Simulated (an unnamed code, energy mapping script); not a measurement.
## Spin model of MnO (Manganosite) from collinear orders

Aim: the exchange couplings of MnO (Manganosite) from the energies of a few collinear orders, and the ordering temperature that they give.

Calculated with the unnamed code; r²SCAN; plane waves, collinear spin, no spin–orbit coupling.

Experimental background.

For MnO, rock salt (powder), “Magnetic structure determination from the magnetic pair distribution function (mPDF): ground state of MnO” (2014, arxiv:1410.6377) quotes earlier work: ordering temperature (Neel temperature) 118 K [literature value from earlier neutron diffraction studies, not measured on this sample].

Report form: the programs' logs are mostly left out.

In doubt: warnings of the run leave room for a lower electronic state (steps 2, 4, 6, 8, 10), so energies may not be the lowest and differences between runs may mislead.

**1. Starting point**

Symmetry: Fm-3m, No. 225, cubic system. The conventional cell has a = 4.446 Å, b = 4.446 Å, c = 4.446 Å, α = 90.00°, β = 90.00°, γ = 90.00°. Mn has 6 O at 2.22 Å nearest. Nearest to O lie 6 Mn at 2.22 Å. Farther neighbours and most contacts between anions are not listed.

The meta-GGA has less self-interaction than a GGA and tends to give larger moments than a GGA does.

**2. Order 1: parallel, cell A of 4 atoms**

The parallel order is the zero of energy for this cell and mesh.

File input.yaml:

```yaml
crystal:
  lattice:
    - [0.0, -2.223, -2.223]
    - [0.0, 2.223, -2.223]
    - [4.446, 0.0, 0.0]
  atoms:
    - { symbol: Mn, position: [0.5, 0.5, 0.5], spin: 4.5 }
    - { symbol: Mn, position: [0.0, 0.0, 0.0], spin: 4.5 }
    - { symbol: O, position: [0.5, 0.5, 0.0] }
    - { symbol: O, position: [0.0, 0.0, 0.5] }
magnetization:
  spin_polarized: true
kpoints:
  mp_grid: { grid: [11, 11, 8] }
hamiltonian:
  xc: r2scan
scf:
  occupations: { method: fermi_dirac, width: 0.05 }
output:
  eigenvalues: true
```

On the command line:

```console
$ dft run input.yaml --threads 4 --pin off --max-ram 8192MiB --backend cpu --events-out ev --progress --plain --runs-dir out
```

Elapsed: 15 s, on 4 threads of Arm Neoverse V1, shared host; peak memory 0.62 GiB; 56 s of CPU time.

Spin moment in the sphere by atom:

| atom | spin moment in the sphere (μB) |
| --- | --- |
| Mn1 | 4.26 |
| Mn2 | 4.26 |
| O3 | 0.26 |
| O4 | 0.26 |

The run ends ferromagnetic.

**3. Order 2: compensated +−, cell A of 4 atoms**

This order reverses 8 of the 12 neighbours at 3.14 Å, 0 of the 6 neighbours at 4.45 Å and 16 of the 24 neighbours at 5.45 Å, counted for an average magnetic atom.

input.yaml, as its differences from that of step 2:

```diff
@@ -7,3 +7,3 @@
     - { symbol: Mn, position: [0.5, 0.5, 0.5], spin: 4.5 }
-    - { symbol: Mn, position: [0.0, 0.0, 0.0], spin: 4.5 }
+    - { symbol: Mn, position: [0.0, 0.0, 0.0], spin: -4.5 }
     - { symbol: O, position: [0.5, 0.5, 0.0] }
```

The job ended after 8.6 s (4 threads; peak memory 0.63 GiB; 33 s of CPU time).

Spin moment in the sphere by atom:

| atom | spin moment in the sphere (μB) |
| --- | --- |
| Mn1 | 4.24 |
| Mn2 | -4.24 |
| O3 | -0.09 |
| O4 | 0.09 |

The run ends antiferromagnetic, 55.79 meV a magnetic atom below the parallel order of its cell.

**4. Parallel start in cell B (4 atoms)**

The parallel order again, as the reference for this cell.

This run holds the same structure in another cell (c 4.446 → 5.445 Å, α 90.0 → 73.2°, β 90.0 → 73.2°, γ 90.0 → 60.0°).

input.yaml, the sections that differ from step 3:

```yaml
crystal:
  lattice:
    - [0.0, -2.223, -2.223]
    - [-2.223, 0.0, -2.223]
    - [2.223, 2.223, -4.446]
  atoms:
    - { symbol: Mn, position: [0.5, 0.5, 0.5], spin: 4.5 }
    - { symbol: Mn, position: [0.0, 0.0, 0.0], spin: 4.5 }
    - { symbol: O, position: [0.75, 0.75, 0.75] }
    - { symbol: O, position: [0.25, 0.25, 0.25] }
kpoints:
  mp_grid: { grid: [13, 13, 13] }
# magnetization, hamiltonian, scf, output: as in step 3
```

Run time: 28 s. Hardware: 4 threads; peak memory 0.88 GiB; 1.8 min of CPU time.

The run ends ferromagnetic. For each magnetic atom its energy differs from the parallel run of the first cell by 0.02 meV, an error that one common reference would have brought in.

**5. Order 4: compensated +−, cell B of 4 atoms**

This order reverses 6 of the 12 neighbours at 3.14 Å, 6 of the 6 neighbours at 4.45 Å and 12 of the 24 neighbours at 5.45 Å, counted for an average magnetic atom.

input.yaml, as its differences from that of step 4:

```diff
@@ -7,3 +7,3 @@
     - { symbol: Mn, position: [0.5, 0.5, 0.5], spin: 4.5 }
-    - { symbol: Mn, position: [0.0, 0.0, 0.0], spin: 4.5 }
+    - { symbol: Mn, position: [0.0, 0.0, 0.0], spin: -4.5 }
     - { symbol: O, position: [0.75, 0.75, 0.75] }
```

The job ended after 15 s (4 threads; peak memory 0.84 GiB).

The run ends antiferromagnetic, 106.54 meV a magnetic atom below the parallel order of its cell.

**6. Order 5: parallel, cell C of 6 atoms**

A new cell needs its own zero of energy.

input.yaml, the sections that differ from step 5:

```yaml
crystal:
  lattice:
    - [0.0, 2.223, 2.223]
    - [-2.223, 0.0, -2.223]
    - [-4.446, -4.446, 4.446]
  atoms:
    - { symbol: Mn, position: [0.0, 0.0, 0.0], spin: 4.5 }
    - { symbol: Mn, position: [0.333333333, 0.666666667, 0.666666667], spin: 4.5 }
    - { symbol: Mn, position: [0.666666667, 0.333333333, 0.333333333], spin: 4.5 }
    - { symbol: O, position: [0.666666667, 0.333333333, 0.833333333] }
    - { symbol: O, position: [0.0, 0.0, 0.5] }
    - { symbol: O, position: [0.333333333, 0.666666667, 0.166666667] }
kpoints:
  mp_grid: { grid: [13, 13, 5] }
# magnetization, hamiltonian, scf, output: as in step 5
```

Wall time 26 s (4 threads); peak memory 0.88 GiB; 98 s of CPU time.

The run ends ferromagnetic. For each magnetic atom its energy differs from the parallel run of the first cell by 0.03 meV, an error that one common reference would have brought in.

**7. Uncompensated ++− start in cell C (6 atoms)**

This order reverses 4 of the 12 neighbours at 3.14 Å, 4 of the 6 neighbours at 4.45 Å and 12 of the 24 neighbours at 5.45 Å, counted for an average magnetic atom.

input.yaml, as its differences from that of step 6:

```diff
@@ -8,3 +8,3 @@
     - { symbol: Mn, position: [0.333333333, 0.666666667, 0.666666667], spin: 4.5 }
-    - { symbol: Mn, position: [0.666666667, 0.333333333, 0.333333333], spin: 4.5 }
+    - { symbol: Mn, position: [0.666666667, 0.333333333, 0.333333333], spin: -4.5 }
     - { symbol: O, position: [0.666666667, 0.333333333, 0.833333333] }
```

Elapsed: 27 s, on 4 threads; peak memory 0.89 GiB; 1.7 min of CPU time.

The run ends ferrimagnetic, 74.64 meV a magnetic atom below the parallel order of its cell.

**8. Parallel start in cell D (6 atoms)**

This run holds the same structure in another cell (b 3.144 → 4.446 Å, c 7.701 → 5.445 Å, α 90.0 → 114.1°, β 90.0 → 106.8°, γ 120.0 → 90.0°).

input.yaml, the sections that differ from step 7:

```yaml
crystal:
  lattice:
    - [0.0, -2.223, -2.223]
    - [-4.446, 0.0, 0.0]
    - [2.223, 4.446, -2.223]
  atoms:
    - { symbol: Mn, position: [0.666666667, 0.666666667, 0.333333333], spin: 4.5 }
    - { symbol: Mn, position: [0.333333333, 0.333333333, 0.666666667], spin: 4.5 }
    - { symbol: Mn, position: [0.0, 0.0, 0.0], spin: 4.5 }
    - { symbol: O, position: [0.666666667, 0.166666667, 0.333333333] }
    - { symbol: O, position: [0.333333333, 0.833333333, 0.666666667] }
    - { symbol: O, position: [0.0, 0.5, 0.0] }
kpoints:
  mp_grid: { grid: [12, 12, 12] }
# magnetization, hamiltonian, scf, output: as in step 7
```

The job ended after 91 s (4 threads; peak memory 1.6 GiB).

The run ends ferromagnetic. For each magnetic atom its energy differs from the parallel run of the first cell by 0.05 meV, an error that one common reference would have brought in.

**9. Run 8 (uncompensated ++−; cell D, 6 atoms)**

This order reverses 6.67 of the 12 neighbours at 3.14 Å, 2.67 of the 6 neighbours at 4.45 Å and 8 of the 24 neighbours at 5.45 Å, counted for an average magnetic atom.

input.yaml, as its differences from that of step 8:

```diff
@@ -8,3 +8,3 @@
     - { symbol: Mn, position: [0.333333333, 0.333333333, 0.666666667], spin: 4.5 }
-    - { symbol: Mn, position: [0.0, 0.0, 0.0], spin: 4.5 }
+    - { symbol: Mn, position: [0.0, 0.0, 0.0], spin: -4.5 }
     - { symbol: O, position: [0.666666667, 0.166666667, 0.333333333] }
```

The job ended after 77 s (4 threads; peak memory 1.7 GiB).

The run ends ferrimagnetic, 79.73 meV a magnetic atom below the parallel order of its cell.

**10. Order 9: parallel, cell E of 6 atoms**

This run holds the same structure in another cell (b 4.446 → 3.144 Å, c 5.445 → 7.030 Å, α 114.1 → 102.9°, β 106.8 → 102.9°).

input.yaml, the sections that differ from step 9:

```yaml
crystal:
  lattice:
    - [0.0, 2.223, 2.223]
    - [0.0, 2.223, -2.223]
    - [-6.669, -2.223, 0.0]
  atoms:
    - { symbol: Mn, position: [0.0, 0.0, 0.0], spin: 4.5 }
    - { symbol: Mn, position: [0.333333333, 0.333333333, 0.666666667], spin: 4.5 }
    - { symbol: Mn, position: [0.666666667, 0.666666667, 0.333333333], spin: 4.5 }
    - { symbol: O, position: [0.833333333, 0.833333333, 0.666666667] }
    - { symbol: O, position: [0.166666667, 0.166666667, 0.333333333] }
    - { symbol: O, position: [0.5, 0.5, 0.0] }
# magnetization, kpoints, hamiltonian, scf, output: as in step 9
```

The job ended after 52 s (4 threads; peak memory 1.2 GiB).

The run ends ferromagnetic. For each magnetic atom its energy differs from the parallel run of the first cell by 0.02 meV, an error that one common reference would have brought in.

**11. Run 10 (uncompensated ++−; cell E, 6 atoms)**

This order reverses 5.33 of the 12 neighbours at 3.14 Å, 1.33 of the 6 neighbours at 4.45 Å and 16 of the 24 neighbours at 5.45 Å, counted for an average magnetic atom.

input.yaml, as its differences from that of step 10:

```diff
@@ -8,3 +8,3 @@
     - { symbol: Mn, position: [0.333333333, 0.333333333, 0.666666667], spin: 4.5 }
-    - { symbol: Mn, position: [0.666666667, 0.666666667, 0.333333333], spin: 4.5 }
+    - { symbol: Mn, position: [0.666666667, 0.666666667, 0.333333333], spin: -4.5 }
     - { symbol: O, position: [0.833333333, 0.833333333, 0.666666667] }
```

Wall time 58 s (4 threads); peak memory 1.2 GiB; 3.7 min of CPU time.

The run ends ferrimagnetic, 54.32 meV a magnetic atom below the parallel order of its cell.

**12. Mapping onto a Heisenberg model**

Each energy difference is a sum of couplings weighted by the pairs that the order reverses. A few near shells are fitted to the differences by least squares. Energies are those extrapolated to zero occupation width, not the free energies F.

Energies from the parallel order of the same cell:

| order | atoms | energy (meV a magnetic atom) | moments (μB) | moments kept as typed | opposed neighbours at 3.14, 4.45, 5.45 Å |
| --- | --- | --- | --- | --- | --- |
| parallel in cell A | 4 | 0.00 | 4.26 | yes | 0, 0, 0 |
| compensated +− in cell A | 4 | -55.79 | 4.24 | yes | 8, 0, 16 |
| parallel in cell B | 4 | 0.00 | 4.26 | yes | 0, 0, 0 |
| compensated +− in cell B | 4 | -106.54 | 4.20 | yes | 6, 6, 12 |
| parallel in cell C | 6 | 0.00 | 4.26 | yes | 0, 0, 0 |
| uncompensated ++− in cell C | 6 | -74.64 | 4.19 to 4.23 | yes | 4, 4, 12 |
| parallel in cell D | 6 | 0.00 | 4.26 | yes | 0, 0, 0 |
| uncompensated ++− in cell D | 6 | -79.73 | 4.20 to 4.23 | yes | 6.67, 2.67, 8 |
| parallel in cell E | 6 | 0.00 | 4.26 | yes | 0, 0, 0 |
| uncompensated ++− in cell E | 6 | -54.32 | 4.22 to 4.24 | yes | 5.33, 1.33, 16 |

The Heisenberg fit (each pair counts twice, positive J is ferromagnetic):

| pair | distance (Å) | neighbours | J (meV) |
| --- | --- | --- | --- |
| Mn–Mn | 3.14 | 12 | -3.48 |
| Mn–Mn | 4.45 | 6 | -5.44 |
| Mn–Mn | 5.45 | 24 | 0.00828 |
| Mn–Mn | 6.29 | 12 | -0.328 |

These orders cannot tell some unfitted shells from fitted ones: the value at 3.14 Å holds J(3.14) + 4 J(8.32); other unfitted shells add to the values wholly or in part.

Adding the shell at 7.03 Å gives -3.4, -5.4, 0.022, -0.34 and -0.064 meV and a mean-field temperature of 218 K, an exact solve that tests nothing.

Limits of this fit: some orders are gapless and others have a gap.

In mean field these couplings order at 222 K, at q = (0.50, 0.50, 0.50) in fractions of the conventional cell's reciprocal vectors, and give a Curie–Weiss temperature of -605 K.

**13. Finite temperature**

Mean field ignores fluctuations and overstates the ordering temperature, so the model is also sampled. The heat capacity peaks where order sets in.

Classical unit spins with these couplings on 8×8×4 copies of a cell that holds the lowest order (512 spins), heat-bath sweeps, cooled from random directions, 831 sweeps to settle and 2493 measured at each temperature, averaged over 4 runs.

| T (K) | order along the lowest pattern | net moment | heat capacity (k_B a spin) |
| --- | --- | --- | --- |
| 26.7 | 0.30 | 0.01 | 1.04 |
| 45.6 | 0.36 | 0.01 | 1.10 |
| 74.0 | 0.31 | 0.01 | 1.24 |
| 93.0 | 0.38 | 0.01 | 1.34 |
| 112 | 0.31 | 0.01 | 1.63 |
| 131 | 0.25 | 0.02 | 1.98 |
| 140 | 0.21 | 0.02 | 1.86 |
| 159 | 0.15 | 0.02 | 1.00 |
| 178 | 0.11 | 0.02 | 0.63 |
| 197 | 0.09 | 0.02 | 0.45 |
| 226 | 0.08 | 0.02 | 0.32 |
| 244 | 0.07 | 0.02 | 0.29 |

The smoothed heat capacity peaks at 130 K. The order column follows one pattern alone; equivalent domains or another pattern share the rest.

**14. Against another level**

The first set of orders, under PBE+U (4 eV), took 11 min of CPU time summed over its finished orders (seed run apart), these 25 min.

| quantity | this set | first set |
| --- | --- | --- |
| J at 3.14 Å, meV | -3.48 | -3.45 |
| J at 4.45 Å, meV | -5.44 | -2.94 |
| J at 5.45 Å, meV | 0.00828 | -0.0193 |
| J at 6.29 Å, meV | -0.328 | -0.187 |
| ordering temperature, mean field, K | 222 | 119 |
| heat-capacity peak, Monte Carlo, K | 130 | 50.8 |

The coupling that led in the first set goes from -3.45 to -3.48 meV.

**15. Results**

| Item | Value |
| --- | --- |
| lowest order tried | compensated +− in cell B |
| largest fitted value (a combination of shells), Mn–Mn at 4.45 Å | -5.44 meV |
| ordering temperature, mean field | 222 K |
| heat-capacity peak, Monte Carlo | 130 K |

**Reading.** Of the orders tried, MnO (Manganosite) prefers the order “compensated +− in cell B” under r²SCAN, with 6 of 12 neighbours at 3.14 Å, 6 of 6 neighbours at 4.45 Å and 12 of 24 neighbours at 5.45 Å opposed, and the heat capacity of the fitted model peaks near 130 K (Monte Carlo, classical spins). The coupling at 4.45 Å is 1.9 times that of the first set, at 2.3 times the CPU time. The largest fitted coupling is the Mn–Mn pair at 4.45 Å, antiferromagnetic at -5.4 meV, across a ligand at about 180°. The orders also reverse pairs at 7.03 Å, which are not fitted, so the fitted values hold their part too. With 5 differences for 4 couplings the fit misses by 0.79 meV at most, a small part of the spread. In the fitted orders moments change by up to 1.6 % against the parallel run of the same cell, so their size stays put. The fit is in doubt: some orders are gapless and others have a gap. The couplings are then rough, the small ones most of all. Monte Carlo puts the peak at 0.59 of the mean-field temperature, since mean field leaves out fluctuations. In tests on simple cubic and body-centred models such peaks lay 5 to 6 % under the bulk value. On cooling, the order along the one computed pattern stays at or under 0.38: the model settles in an equivalent domain, a degenerate mixture or another order. The Curie–Weiss temperature is 4.6 times the peak temperature in size, a mark of frustration. The parallel order holds 5 μB a magnetic atom, spin 2.5; the common factor (S+1)/S would raise the classical 130 K to 182 K, a correction that often overshoots. The classical value and the one scaled by (S+1)/S differ by a factor of 1.4, so closeness of either to the measured temperature is partly a matter of convention.

Comparison with the measured values:

| quantity | measured | r²SCAN, Monte Carlo | r²SCAN, Monte Carlo × (S+1)/S |
| --- | --- | --- | --- |
| ordering temperature (spin model) (K) | 118 | 130 (+10.3 %) | 182 (+54.5 %) |

Measured values from arxiv:1410.6377 (2014).

**Verdict.** For the ordering temperature, of the levels listed nearest comes r²SCAN, Monte Carlo (+10.3 %) and farthest r²SCAN, Monte Carlo × (S+1)/S (+54.5 %). No cell relaxation is part of this session.

[Logs and program files are shortened in this print: banners, set-up blocks, solver, clock and traceback lines can be left out without a mark of their own.]

[Logs are printed without paths, hosts, clocks, repeated set-up lines and the standing remarks that a program may print on its own settings, such as how far it seeks lower states.]

[Hosts, paths, dates, database ids (printed as entryN), source tags and the programs' standing remarks are cut or masked in the printed files.]

[Where a cell is said to come from a database of computed structures, the database is the Materials Project.]
